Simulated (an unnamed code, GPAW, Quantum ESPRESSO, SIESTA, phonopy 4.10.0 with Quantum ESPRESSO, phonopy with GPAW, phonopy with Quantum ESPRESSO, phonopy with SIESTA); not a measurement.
**GaN (Fm-3m): bases and programs for finite displacements**

Wanted: supercells of GaN (Fm-3m) of one size, with several sources of forces.

Main program and level: Quantum ESPRESSO 7.5; DFT LDA, scalar-relativistic, plane waves, JTH PAW pseudopotentials (first level).

## 1. The starting structure

Symmetry: Fm-3m, No. 225, cubic system. The conventional cell has a = 4.270 Å, b = 4.270 Å, c = 4.270 Å, α = 90.00°, β = 90.00°, γ = 90.00°. Nearest to Ga lie 6 N at 2.14 Å. N has 6 Ga at 2.14 Å nearest. Farther neighbours and most contacts between anions are not listed.

## 2. A first look

A cheap run with smearing and empty bands tells whether the crystal has a gap, which sets the smearing width and the k meshes later on.

This step: DFT LDA, scalar-relativistic, plane waves, PAW; PAW set soft_1 (unnamed code).

The input, input.yaml:

```yaml
crystal:
  lattice:
    - [-2.135235, 0.0, 2.135235]
    - [0.0, 2.135235, 2.135235]
    - [-2.135235, 2.135235, 0.0]
  atoms:
    - { symbol: Ga, position: [0.0, 0.0, 0.0] }
    - { symbol: "N", position: [0.5, 0.5, 0.5] }
kpoints:
  mp_grid: { grid: [8, 8, 8] }
hamiltonian:
  xc: lda
  pseudopotentials: { kind: paw, paw: { folder: soft_1 }, xc_functional: pbe }
scf:
  occupations: { method: gaussian, width: 0.1 }
output:
  forces: true
  stress: true
  eigenvalues: true
```

The run is started by

```console
dft run input.yaml --threads 4 --pin off --max-ram 9216MiB --backend cpu --events-out ev --progress --plain --runs-dir out
```

Numbers of over 12 decimals in the logs are rounded to 6 here.

The program printed:

```text
Engine: dft, x86_64-unknown-linux-gnu
Pseudopotentials: kind: paw
Pseudopotential: Ga, paw, valence charge 13, recommended cutoff 420 eV (normal), soft_1/Ga.paw
Pseudopotential: N, paw, valence charge 5, recommended cutoff 420 eV (normal), soft_1/N.paw
Functional definition: SPW92
  exchange = slater_x
  correlation = pw_c
Crystal: 2 atoms, lattice volume = 19.470 Å³
Basis set: ecut = 420 eV, 339 PW (Γ)
Bands: 13, of which v1, the nominal top of the filled ones, is band 9 counted from 1 (8 counted from 0)
Symmetry: 48 space group operations
Space group: Fm-3m (ITA 225), of the structure as read, at distance tolerance 2.7e-5 Å
k-points: 29 of 512
Non-local potential: Ga, projectors of the file, l = 0: 2, l = 1: 2, l = 2: 3, l = 3: 1
Non-local potential: N, projectors of the file, l = 0: 2, l = 1: 2, l = 2: 1
PAW form: soft (Blöchl's): semilocal exchange-correlation on the pseudo side does not see the compensation charge
[...]
E_ewald      = -1738.436881
  E_core_change = 1.808525  (= ΣΔE_core)
  E_smearing   = -0.000481  (= −TS)
  E_closure    = -0.000000  (closes the sum)
  Σ components = -4081.159994   (vs F -4081.159994, Δ=0.00e0)
--- Forces (eV/Å), atoms counted from 1 ---
  atom   1  Ga     0.00000000     0.00000000    -0.00000000
  atom   2  N     -0.00000000    -0.00000000    -0.00000000
  max |Σ_I F_I| component: 7.59e-30 eV/Å
--- Stress (GPa, compression-positive) ---
      -13.641691       0.000000       0.000000
       -0.000000     -13.641691       0.000000
        0.000000       0.000000     -13.641691
  P = ⅓ Tr σ = -13.6417 GPa (-136.417 kbar)
--- Band table (eV; the first three rows and the last of 29) ---
  k-point 0: bands = [... 5 lower, -1.7846, 11.7785, 11.7785, 11.7785, 14.2026, 26.6607, 26.6607, 26.6607]
  k-point 1: bands = [... 5 lower, -1.7983, 10.1019, 11.8095, 11.8095, 15.5308, 23.6433, 25.2855, 25.2855]
  k-point 2: bands = [... 5 lower, -1.7578, 7.5377, 11.9066, 11.9066, 16.8482, 21.5380, 23.1363, 23.1363]
  k-point 28: bands = [... 5 lower, 1.1256, 7.0657, 7.0657, 7.6163, 16.9967, 21.7261, 22.3010, 22.3010]
[key lines of the parts left out:]
SCF converged after 6 iterations
Free energy (F): -4081.159994 eV
Fermi energy:    12.403187 eV
```

The job ended after 1.9 s (4 threads of AMD EPYC 7R43, shared host; peak memory 0.31 GiB).

Worked out from the results:

```
pressure          : -13.64 GPa
volume per atom   : 9.735 Å³
gap on the k-mesh : 0.2243 eV
```

A gap of 0.22 eV on this mesh is too small to trust, so smearing is kept; the start stands at -14 GPa.

## 3. The level's own cell, Quantum ESPRESSO LDA

A level has its own equilibrium cell, which is sought here; levels that aren't relaxed below take the first one's cell. Plane waves with JTH PAW potentials: the basis doesn't move with the atoms and converges with the cutoff.

This step: DFT LDA, scalar-relativistic, plane waves, JTH PAW pseudopotentials (Quantum ESPRESSO 7.5).

The input, relax.py:

```python
import os
import numpy as np
from ase.io import read, write
from ase.calculators.espresso import Espresso, EspressoProfile
from ase.constraints import FixSymmetry
from ase.optimize import BFGS
from ase.filters import FrechetCellFilter

def calculator(label):
    return Espresso(profile=EspressoProfile(command='mpirun -n 4 pw.x -nk 4', pseudo_dir=os.path.abspath('pseudo')), directory=label,
                    pseudopotentials={'Ga': 'Ga.upf', 'N': 'N.upf'}, kpts=(12, 12, 12),
                    input_data=dict(ecutwfc=68.0, ecutrho=340.0, occupations='smearing', smearing='fd', degauss=0.00735, conv_thr=1e-10,
                                    mixing_beta=0.7, electron_maxstep=200, tprnfor=True, tstress=True))

atoms = read('POSCAR')
atoms.set_constraint(FixSymmetry(atoms, symprec=1e-3))
atoms.calc = calculator('relax')
opt = BFGS(FrechetCellFilter(atoms), trajectory='relax.traj')
if not opt.run(fmax=0.002, steps=80):
    raise RuntimeError('relaxation not converged')
print('cell', atoms.cell.cellpar().round(4), 'volume per atom', round(atoms.get_volume() / len(atoms), 4))
```

The input, POSCAR:

```
Ga N 
 1.0000000000000000
    -2.1352350000000002    0.0000000000000000    2.1352350000000002
     0.0000000000000000    2.1352350000000002    2.1352350000000002
    -2.1352350000000002    2.1352350000000002    0.0000000000000000
 Ga  N  
   1   1
Direct
 -0.0000000000000000  0.0000000000000000 -0.0000000000000000
  0.5000000000000000  0.5000000000000000  0.5000000000000000
```

The run is started by

```console
python relax.py
```

The program printed:

```text
[clock times left out]
Step          Energy          fmax
BFGS:    0    -4079.458539        0.814680
BFGS:    1    -4079.482676        0.600017
BFGS:    2    -4079.508283        0.053437
BFGS:    3    -4079.508640        0.002990
BFGS:    4    -4079.508630        0.001327
cell [ 2.9574  2.9574  2.9574 60.     60.     60.    ] volume per atom 9.1454
```

The steps of the relaxation:

```tsv
step	energy less that of the first step (eV)	volume (Å³)
1	0.0000	19.47
2	-0.0241	19.13
3	-0.0497	18.22
4	-0.0501	18.29
5	-0.0501	18.29
```

```tsv
conventional cell, symmetrised	before	after	change
a (Å)	4.270	4.182	-2.1 %
b (Å)	4.270	4.182	-2.1 %
c (Å)	4.270	4.182	-2.1 %
volume (Å³/atom)	9.74	9.15	-6.1 %
```

Final coordinates:

```
Ga N
1.0
    -2.09123    0.00000    2.09123
     0.00000    2.09123    2.09123
    -2.09123    2.09123    0.00000
Ga N
1 1
Direct
  0.00000 0.00000 0.00000
  0.50000 0.50000 0.50000
```

Numbers from this step:

```yaml
volume_per_atom: 9.145 Å³
```

The cutoff is raised for this step, since the stress converges more slowly than the forces and a low one would shrink the cell.

## 4. Forces on displaced supercells, Quantum ESPRESSO LDA (own cell)

Moving one atom of a 2×2×2 supercell by 0.02 Å and reading all forces gives a row of force constants; symmetry keeps the number of cells small.

The input, forces.py:

```python
import os
import numpy as np
from ase.io import read, write
from ase.calculators.espresso import Espresso, EspressoProfile
from glob import glob

def calculator(label):
    return Espresso(profile=EspressoProfile(command='mpirun -n 4 pw.x -nk 4', pseudo_dir=os.path.abspath('pseudo')), directory=label,
                    pseudopotentials={'Ga': 'Ga.upf', 'N': 'N.upf'}, kpts=(5, 5, 5),
                    input_data=dict(ecutwfc=50.0, ecutrho=250.0, occupations='smearing', smearing='fd', degauss=0.00735, conv_thr=1e-10,
                                    mixing_beta=0.7, electron_maxstep=200, tprnfor=True, tstress=False))

forces = []
for name in sorted(glob('POSCAR-*')):
    atoms = read(name, format='vasp')
    atoms.calc = calculator(name.replace('POSCAR', 'disp'))
    forces.append(atoms.get_forces())
    print(name, 'energy', round(atoms.get_potential_energy(), 6), 'eV  largest force', round(float(abs(forces[-1]).max()), 5), 'eV/A', flush=True)
np.save('forces.npy', np.array(forces))
```

The input, POSCAR:

```
Ga N 
 1.0000000000000000
    -2.0912287999999992    0.0000000000000000    2.0912287999999997
     0.0000000000000000    2.0912287999999997    2.0912287999999997
    -2.0912287999999992    2.0912287999999997    0.0000000000000000
 Ga  N  
   1   1
Direct
  0.0000000000000000  0.0000000000000000 -0.0000000000000000
  0.5000000000000000  0.5000000000000000  0.5000000000000000
```

The input, displace.py:

```python
import phonopy
from phonopy.interface.calculator import read_crystal_structure, write_supercells_with_displacements

cell, info = read_crystal_structure('POSCAR', interface_mode='vasp')
ph = phonopy.Phonopy(cell, supercell_matrix=[2, 2, 2], primitive_matrix='P')
ph.generate_displacements(distance=0.02)
write_supercells_with_displacements('vasp', ph.supercell, ph.supercells_with_displacements)
ph.save('phonopy_disp.yaml')
print(len(ph.supercells_with_displacements), 'displaced supercells of', len(ph.supercell), 'atoms')
```

The run is started by

```console
python displace.py
python forces.py
```

The program printed:

```text
POSCAR-001 energy -32635.990347 eV  largest force 0.1797 eV/A
POSCAR-002 energy -32635.991054 eV  largest force 0.1298 eV/A
```

The largest force components lie between 0.13 and 0.18 eV/Å. The forces are taken at 50 Ry, well under the cutoff of the relaxation, so they carry a larger basis error.

## 5. Force constants by phonopy, Quantum ESPRESSO LDA (own cell)

Forces over shifts give the constants, symmetry fills in the rest, and the drift of the forces is removed so that the acoustic modes vanish at Γ. Only wavevectors that fit the supercell are exact.

The input, phonons.py:

```python
import numpy as np
import phonopy

ph = phonopy.load('phonopy_disp.yaml', produce_fc=False, is_nac=False)
f = np.load('forces.npy')
ph.forces = f - f.mean(axis=1, keepdims=True)
ph.produce_force_constants()
ph.symmetrize_force_constants()
ph.run_mesh([2, 2, 2], is_gamma_center=True)
for q, w, x in zip(ph.mesh.qpoints, ph.mesh.weights, ph.mesh.frequencies):
    print('q', np.round(q, 4), 'weight', w, 'THz', np.round(x, 3))
ph.run_mesh([15, 15, 15], is_gamma_center=True)
ph.run_thermal_properties(temperatures=[100, 300], cutoff_frequency=0.05)
for t, F, S, C in zip(*ph.thermal_properties.thermal_properties):
    print(f'T {t:.0f} K  F {F:.3f} kJ/mol  S {S:.3f} J/K/mol  Cv {C:.3f} J/K/mol')
```

The run is started by

```console
python phonons.py
```

The program printed:

```text
q [0. 0. 0.] weight 1 THz [-0.     0.     0.     7.759  7.759  7.759]
q [-0.5  0.   0. ] weight 4 THz [ 4.673  4.673  5.816  5.816 11.381 19.374]
q [-0.5 -0.5  0. ] weight 3 THz [ 5.     5.     7.735 12.93  12.93  17.65 ]
T 100 K  F 10.713 kJ/mol  S 8.591 J/K/mol  Cv 17.006 J/K/mol
T 300 K  F 5.553 kJ/mol  S 41.486 J/K/mol  Cv 41.008 J/K/mol
```

Numbers from this step:

| Item | Value |
| --- | --- |
| share of modes beyond 3i cm⁻¹ on the dense interpolated mesh | 4.00e-4 |
| lowest frequency on the path | -12.43 cm⁻¹ |
| highest optical zone-centre mode (no LO-TO term) | 258.8 cm⁻¹ |
| lowest optical zone-centre mode | 258.8 cm⁻¹ |
| lowest mode on the q mesh (acoustic ones at the zone centre apart) | 155.9 cm⁻¹ |

No LO-TO term; unit eigenvectors of the mass-weighted matrix. Modes at Γ, with each element's share of the kinetic energy:

```tsv
mode	frequency (cm⁻¹)	symmetry	Ga %	N %
1	0.0	T1u	83	17
2	0.0	T1u	83	17
3	0.0	T1u	83	17
4	258.8	T1u	17	83
5	258.8	T1u	17	83
6	258.8	T1u	17	83
```

Displacements in mode 5 (258.8 cm⁻¹), the largest set to 1:
```
Ga1  0.00 -0.20  0.00
N2   0.00  1.00  0.00
```

Frequencies (cm⁻¹) at each irreducible wavevector; negative means imaginary. Frequencies by wavevector:

```tsv
q (fractions)	star	mode 1	mode 2	mode 3	mode 4	mode 5	mode 6
0 0 0	1	0	0	0	258.8	258.8	258.8
-0.5 0 0	4	155.9	155.9	194	194	379.6	646.2
-0.5 -0.5 0	3	166.8	166.8	258	431.3	431.3	588.7
```

Phonopy, no LO-TO term. The phonon branches at the labelled points (cm⁻¹):

```tsv
point	branch 1	branch 2	branch 3	branch 4	branch 5	branch 6
Γ	0	0	0	259	259	259
halfway	156	156	219	341	341	439
X	167	167	258	431	431	589
halfway	163	196	258	413	455	576
U	152	252	257	360	506	539
jump to K	152	252	257	360	506	539
halfway	74	190	198	281	357	500
Γ	0	0	0	259	259	259
halfway	93	93	236	236	275	489
L	156	156	194	194	380	646
halfway	155	201	291	328	385	599
W	202	240	240	417	506	506
halfway	185	197	257	424	452	564
X	167	167	258	431	431	589
```

The phonon branches as a text plot (rows in cm⁻¹):

```
    632 |                                       *****
    605 |                                      *     **
    578 |          ******                     *        *      ***
    550 |         *      *  ***                         *   **
    523 |        *        **   *             *           * *
    495 |                *  *   *           *            ***
    468 |       *       *        *                      *   **
    440 |      *    ****     *             *           *      ***
    413 |         **  **      *   *                       *****
    386 |     *  *      *      *          *      ***  *  *
    358 |    *  *        *      *  *           **   **  *
    331 |     **          **     *       *    *      ***
    303 |   **              ****  * *   *    *        **
    276 | ***             ***   *  ****     *       **  *
    248 |**     **************   * **********            ********
    221 |      *        *     **  *          ***   **  **  **
    193 |     *        *       ***        *     ***  **  ******
    166 |    * ***********       * *     *       ********      **
    139 |   * *           ****    *            **
    111 |    *                **   **   *    **
     84 |  **                   *   *      **
     56 | **                     *   **  **
     29 | *                       *  ** *
      1 |*                         *****
         Γ           X  U|K            Γ         L        W     X
```

The phonon density of states has structure finer than the step of the table below, so its rows give means over 20 cm⁻¹, whole bins alone (the curve runs from -20.6 to 674 cm⁻¹). Peaks (cm⁻¹: height): Ga 154.1: 0.0263, 259.0: 0.0131; N 210.9: 0.00703, 237.1: 0.00853, 280.8: 0.00938, 315.8: 0.00868, 376.9: 0.00876, 473.1: 0.00597, 560.4: 0.0143.

Phonopy on the run's constants, 21x21x21 mesh, Gaussian sigma 5.0 cm-1. Phonon density of states against wavenumber; means over each step; values in 1/cm⁻¹/cell:

```tsv
wavenumber (cm⁻¹)	Ga	N
0	9.8e-5	2.1e-5
20	2.6e-4	6.2e-5
40	9.4e-4	2.1e-4
60	0.00137	3.2e-4
80	0.00243	4.9e-4
100	0.00363	5.8e-4
120	0.00678	6.6e-4
140	0.0153	7.2e-4
160	0.0245	7.5e-4
180	0.0160	5.2e-4
200	0.0119	0.00379
220	0.0109	0.00555
240	0.00839	0.00711
260	0.0113	0.00635
280	0.00988	0.00818
300	0.00928	0.00635
320	0.00758	0.00819
340	0.00417	0.00715
360	0.00354	0.00771
380	0.00102	0.00810
400	1.8e-4	0.00792
420	1.4e-4	0.00746
440	9.2e-5	0.00613
460	5.8e-5	0.00539
480	4.1e-5	0.00509
500	2.3e-5	0.00377
520	1.1e-5	0.00379
540	1.9e-5	0.00833
560	1.8e-5	0.0132
580	1.0e-5	0.00769
600	1.6e-6	0.00432
620	0	0.00291
640	0	0.00118
660	0	3.5e-5
```

The thermal lines of the log leave the imaginary modes out and are not taken as results.

The lowest mode on the 2×2×2 mesh, acoustic ones at Γ apart, lies at 156 cm⁻¹. Between the solved points the interpolation dips to 12i cm⁻¹, which a larger supercell would have to confirm.

## 6. The level's own cell, GPAW LDA

A level has its own equilibrium cell, which is sought here; levels that aren't relaxed below take the first one's cell. Plane waves don't move with the atoms and converge with the cutoff; the PAW setups add fixed atomic parts.

This step: DFT LDA, scalar-relativistic, plane waves, GPAW PAW setups (GPAW 26.7.0).

The input, relax.py:

```python
import os
import numpy as np
from ase.io import read, write
from gpaw import GPAW, PW, FermiDirac
from ase.constraints import FixSymmetry
from ase.optimize import BFGS
from ase.filters import FrechetCellFilter

def calculator(label):
    return GPAW(mode=PW(850), xc='LDA', kpts={'size': (12, 12, 12), 'gamma': True}, occupations=FermiDirac(0.1),
                convergence={'forces': 1e-4, 'density': 1e-7}, maxiter=200, txt=label + '.txt')

atoms = read('POSCAR')
atoms.set_constraint(FixSymmetry(atoms, symprec=1e-3))
atoms.calc = calculator('relax')
opt = BFGS(FrechetCellFilter(atoms), trajectory='relax.traj')
if not opt.run(fmax=0.002, steps=80):
    raise RuntimeError('relaxation not converged')
print('cell', atoms.cell.cellpar().round(4), 'volume per atom', round(atoms.get_volume() / len(atoms), 4))
```

POSCAR is that of step 4.

The run is started by

```console
mpirun -n 4 gpaw python relax.py
```

The program printed:

```text
[clock times left out]
Step          Energy          fmax
BFGS:    0      -13.187257        0.292987
BFGS:    1      -13.190602        0.190102
BFGS:    2      -13.193275        0.004588
BFGS:    3      -13.193290        0.000091
cell [ 2.9754  2.9754  2.9754 60.     60.     60.    ] volume per atom 9.3131
cell [ 2.9754  2.9754  2.9754 60.     60.     60.    ] volume per atom 9.3131
cell [ 2.9754  2.9754  2.9754 60.     60.     60.    ] volume per atom 9.3131
cell [ 2.9754  2.9754  2.9754 60.     60.     60.    ] volume per atom 9.3131
```

Step by step:

```tsv
step	energy less that of the first step (eV)	volume (Å³)
1	0.0000	18.29
2	-0.0033	18.41
3	-0.0060	18.62
4	-0.0060	18.63
```

```tsv
conventional cell, symmetrised	before	after	change
a (Å)	4.182	4.208	+0.6 %
b (Å)	4.182	4.208	+0.6 %
c (Å)	4.182	4.208	+0.6 %
volume (Å³/atom)	9.15	9.31	+1.8 %
```

Final coordinates:

```
Ga N
1.0
    -2.10393    0.00000    2.10393
     0.00000    2.10393    2.10393
    -2.10393    2.10393    0.00000
Ga N
1 1
Direct
  0.00000 0.00000 0.00000
  0.50000 0.50000 0.50000
```

Worked out from the results:

* volume per atom: 9.313 Å³

Its volume is 1.8 % above that of the first level. The cutoff is raised for this step, since the stress converges more slowly than the forces and a low one would shrink the cell.

## 7. Forces on displaced supercells, GPAW LDA (own cell)

The input, forces.py:

```python
import os
import numpy as np
from ase.io import read, write
from gpaw import GPAW, PW, FermiDirac
from glob import glob
from ase.parallel import parprint, world

def calculator(label):
    return GPAW(mode=PW(650), xc='LDA', kpts={'size': (5, 5, 5), 'gamma': True}, occupations=FermiDirac(0.1),
                convergence={'forces': 1e-4, 'density': 1e-7}, maxiter=200, txt=label + '.txt')

forces = []
for name in sorted(glob('POSCAR-*')):
    atoms = read(name, format='vasp')
    atoms.calc = calculator(name.replace('POSCAR', 'disp'))
    forces.append(atoms.get_forces())
    parprint(name, 'energy', round(atoms.get_potential_energy(), 6), 'eV  largest force', round(float(abs(forces[-1]).max()), 5), 'eV/A', flush=True)
if world.rank == 0:
    np.save('forces.npy', np.array(forces))
```

The input, POSCAR:

```
Ga N 
 1.0000000000000000
    -2.1039300999999990    0.0000000000000000    2.1039300999999995
     0.0000000000000000    2.1039300999999990    2.1039301000000004
    -2.1039300999999990    2.1039300999999986    0.0000000000000000
 Ga  N  
   1   1
Direct
  0.0000000000000000  0.0000000000000000  0.0000000000000000
  0.5000000000000001  0.4999999999999999  0.4999999999999999
```

displace.py is that of step 4.

The run is started by

```console
python displace.py
mpirun -n 4 gpaw python forces.py
```

The program printed:

```text
POSCAR-001 energy -104.793815 eV  largest force 0.20373 eV/A
POSCAR-002 energy -104.794639 eV  largest force 0.14785 eV/A
```

Worked out from the results:

- net force left over, by displaced cell: 0, 1.00e-5 eV/Å

The largest force components lie between 0.15 and 0.20 eV/Å. The forces are taken at 650 eV, well under the cutoff of the relaxation, so they carry a larger basis error.

(Continued in part 2 of 2.)

[Host names and launcher messages were left out of these logs when they were recorded.]

[Logs are printed without paths, hosts, clocks, repeated set-up lines and the standing remarks that a program may print on its own settings, such as how far it seeks lower states.]

[Hosts, paths, dates, database ids (printed as entryN), source tags and the programs' standing remarks are cut or masked in the printed files.]
